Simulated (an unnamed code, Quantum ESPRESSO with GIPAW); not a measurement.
# Solid-state NMR of YOF by GIPAW, part 2 of 2

Aim: the magnetic shielding tensor of every site in YOF and the field gradients at its nuclei.

Quantum ESPRESSO with GIPAW; PBEsol.

So far. Step 3 (GIPAW: job nmr): An axis of order three or more runs through Y, F and O, so two principal values coincide and the skew is ±1. In this run the largest span among the lighter atoms is that of O (site symmetry -4m2), with principal values -211.5, -211.5 and -197.3 ppm.

## 4. Electric field gradients

Level of this step: DFT, PBEsol, plane-wave PAW, default files, scalar-relativistic, field gradients (unnamed code).

17O has a quadrupole moment, which couples to the field gradient and broadens the lines. The gradient is a property of the ground-state density and needs no response; it is taken from a second code that counts the whole PAW charge. C_Q = eQV_zz/h, with Q = -0.02558 barn for 17O.

This step: DFT, PBEsol, plane-wave PAW, default files (PAW set soft_2), scalar-relativistic, field gradients (unnamed code), on the same atoms.

input.yaml

```yaml
crystal:
  lattice:
    - [3.83226895, 0.0, 0.0]
    - [0.0, 3.83226895, 0.0]
    - [0.0, 0.0, 5.44665878]
  atoms:
    - { symbol: "Y", position: [0.0, 0.5, 0.2896270732] }
    - { symbol: "Y", position: [0.5, 0.0, 0.7103729268] }
    - { symbol: F, position: [0.0, 0.0, 0.0] }
    - { symbol: F, position: [0.5, 0.5, 0.0] }
    - { symbol: O, position: [0.5, 0.5, 0.5] }
    - { symbol: O, position: [0.0, 0.0, 0.5] }
kpoints:
  mp_grid: { grid: [5, 5, 3] }
scf:
  occupations: { method: fixed }
hamiltonian:
  xc: pbesol
output:
  forces: false
  stress: false
  efg: { quadrupole_moments_barn: { O: -0.02558 } }
```

On the command line:

```console
$ dft run input.yaml --threads 2 --pin off --max-ram 4096MiB --backend cpu --events-out ev --progress --plain --runs-dir out
```

The log of the run:

```text
[... set-up, SCF cycles and energies left out ...]
--- PAW observables at the nuclei: V_zz in 10²¹ V/m², potentials from the cell's mean, atoms counted from 1 ---
  atom   1  Y  V_zz =    +3.989921   η = 0.0000   by run symmetry: allowed
  atom   2  Y  V_zz =    +3.989921   η = 0.0000   by run symmetry: allowed
  atom   3  F  V_zz =    -0.216602   η = 0.0000   by run symmetry: allowed
  atom   4  F  V_zz =    -0.216602   η = 0.0000   by run symmetry: allowed
  atom   5  O  V_zz =    +0.077519   η = 0.0000   by run symmetry: allowed   C_q = -0.0479 MHz
  atom   6  O  V_zz =    +0.077519   η = 0.0000   by run symmetry: allowed   C_q = -0.0479 MHz
[the lines on potentials at the nuclei are left out]
```

Run time: 1.2 s. Hardware: 2 threads of Arm Neoverse V2, shared host; peak memory 0.36 GiB; 1.9 s of CPU time.

The same from gipaw.x, job efg, which warns that it leaves out the neighbours' augmentation charge. V_zz in 10²¹ V/m²:

| site | unnamed code | gipaw.x | η_Q, first | η_Q, second |
| --- | --- | --- | --- | --- |
| Y | 3.990 | 3.971 | 0.00 | 0.00 |
| F | -0.217 | -0.635 | 0.00 | 0.00 |
| O | 0.078 | 0.559 | 0.00 | 0.00 |

Among gradients over 0.05 the ratio is farthest from one on O, by 622 %; the first column is used below.

Among nuclei of half-integer spin the second-order effect is largest for 17O on O (spin 5/2, C_Q -0.05 MHz): at 9.4 T it moves the centre of gravity of the MAS line by -0.0047 ppm from δ_iso, and by a quarter of that at twice the field, by δ_Q = −(3/40)(C_Q/ν0)²(1 + η²/3)[I(I+1) − 3/4]/[I²(2I−1)²] × 10⁶ ppm with ν0 = 54.3 MHz.

## 5. NMR parameters by site

Spectra are read against a reference compound, and shifts rise as shieldings fall. A slope other than one corrects for the functional's tendency to overstate or understate differences of shielding.

Shifts follow from reference lines fitted to measured solids with this functional and these files. 19F: δ = (90.6 − σ) / 1.258, zero at CFCl3, fitted to 14 measured values, from BaF2, BaLiF3, CdF2, InF3, K3YF6, KF, LiF, MgF2 and NaF and others, with a scatter of 7.1 ppm r.m.s. (CaF2, LaF3 and ScF3 fall off this line, as semilocal functionals put their cations' empty d or f shells too low, and are left out), on σ without the shape term. Kinds of site that fitted badly were split off after the misses were seen, so the scatter is that of the points kept.

Covalently bonded atoms count as neighbours within 1.18 times the sum of their radii. Otherwise a cation's neighbours lie within 1.2 times its shortest bond (1.3 for large cations, each anion's radius taken off where they differ), and an anion's are the cations that count it.

| site | atom no. | atoms in cell | surroundings | bonds (Å) | δ_iso (ppm) | C_Q (MHz) | η_Q |
| --- | --- | --- | --- | --- | --- | --- | --- |
| Y | 1 | 2 | YF4O4 | 2.23 to 2.48 | - | - | - |
| F | 3 | 2 | bound to Y4 | 2.482 | -100.1 | - | - |
| O | 5 | 2 | bound to Y4 | 2.233 | - | -0.05 | 0.00 |

Simulated spectrum, 19F MAS at 40 kHz, 11.7 T (468.9 MHz), lines broadened by 2 ppm; rigid lattice, with dipolar and J couplings left out: a single narrow line at -100.1 ppm.

Simulated spectrum: 17O static powder, 7.05 T (40.7 MHz), central transition to second order, lines broadened by 1.5 ppm; the axis counts ppm from the isotropic position of O, as −Δσ; rigid lattice, with dipolar and J couplings and satellite transitions left out.

| offset (ppm) | intensity |
| --- | --- |
| 11.3 | 0.00 |
| 10.5 | 0.00 |
| 9.6 | 0.01 |
| 8.8 | 0.01 |
| 8.0 | 0.01 |
| 7.1 | 0.02 |
| 6.3 | 0.06 |
| 5.5 | 0.30 |
| 4.7 | 0.90 |
| 4.3 | 1.00 |
| 3.8 | 0.91 |
| 3.0 | 0.67 |
| 2.2 | 0.54 |
| 1.3 | 0.46 |
| 0.5 | 0.41 |
| -0.3 | 0.38 |
| -1.2 | 0.35 |
| -2.0 | 0.33 |
| -2.8 | 0.31 |
| -3.6 | 0.29 |
| -4.5 | 0.28 |
| -5.3 | 0.27 |
| -6.1 | 0.26 |
| -7.0 | 0.24 |
| -7.8 | 0.23 |
| -8.6 | 0.21 |
| -9.4 | 0.12 |
| -10.3 | 0.03 |
| -11.1 | 0.01 |
| -11.9 | 0.00 |
| -12.8 | 0.00 |
| -13.6 | 0.00 |
| -14.4 | 0.00 |
| -15.3 | 0.00 |
| -16.0 | 0.00 |

Most prominent maxima (ppm: height): 4.3: 1.00.

## 6. What the settings change

Each row names what was changed: the structure as given shows what the relaxation did; another mesh tests the sampling of the zone; another cutoff tests the basis; the other centring of the mesh tests the sampling.

Changes of σ_iso (ppm) against the run above (PBEsol, cutoffs 55 and 330 Ry, mesh 4×4×3). A run is marked as doubtful where the f-sum miss passes 0.015 electrons, or that much for each three atoms in larger cells (with Tl, Pb, Hg, Bi or Sn a third of that, or a mesh spacing over 0.26 Å⁻¹), or where the susceptibility is unphysically large.

| run | f-sum miss | Y | F | O |
| --- | --- | --- | --- | --- |
| structure as given | 0.0037 | +0.4 | -0.6 | -0.3 |
| mesh 2×2×2 (marked) | 0.52 | -38.8 | +88.4 | -69.4 |
| cutoffs 70 and 420 Ry | 0.0050 | +0.9 | +0.0 | +0.6 |
| mesh through Γ | 0.013 | -0.9 | -1.8 | +0.1 |

The largest move is +88.4 ppm, on F, from mesh 2×2×2.

## 7. What came out

```
19F shift                        : -100.1 ppm
17O shielding without shape term : -206.8 ppm
17O size of C_Q                  : 0.05 MHz
89Y shielding without shape term : 2522.5 ppm
```

In words: 19F has one site (bound to Y4), with isotropic shift -100.1 ppm. Going to cutoffs 70 and 420 Ry changes no isotropic shielding by more than 0.89 ppm, so the main run is converged in that respect. A finer mesh was not carried through on these files; the other centring of the mesh moves shieldings by 1.8 ppm at most, a guide to the sampling error. The scalar-relativistic files are used with non-relativistic response operators, which weighs most on the heavy atoms' own shieldings. This build of gipaw.x prints that it is not audited and that its numbers are no references by themselves. It also reports spline_ps as false although the input sets it; why was not traced. Without spin-orbit coupling, gradients at and beside the heavy atoms are unsure.

[Banner, clock, file and message-heading lines were taken out of the pw.x and gipaw.x logs.]

[Logs are printed without paths, hosts, clocks, repeated set-up lines and the standing remarks that a program may print on its own settings, such as how far it seeks lower states.]

[Hosts, paths, dates, database ids (printed as entryN), source tags and the programs' standing remarks are cut or masked in the printed files.]

[Where no reference line passes its bar on scatter, no shift is given, so a measured shift of this compound may stand uncompared.]

[This study's Quantum ESPRESSO runs used a patched development version (8.0dev).]
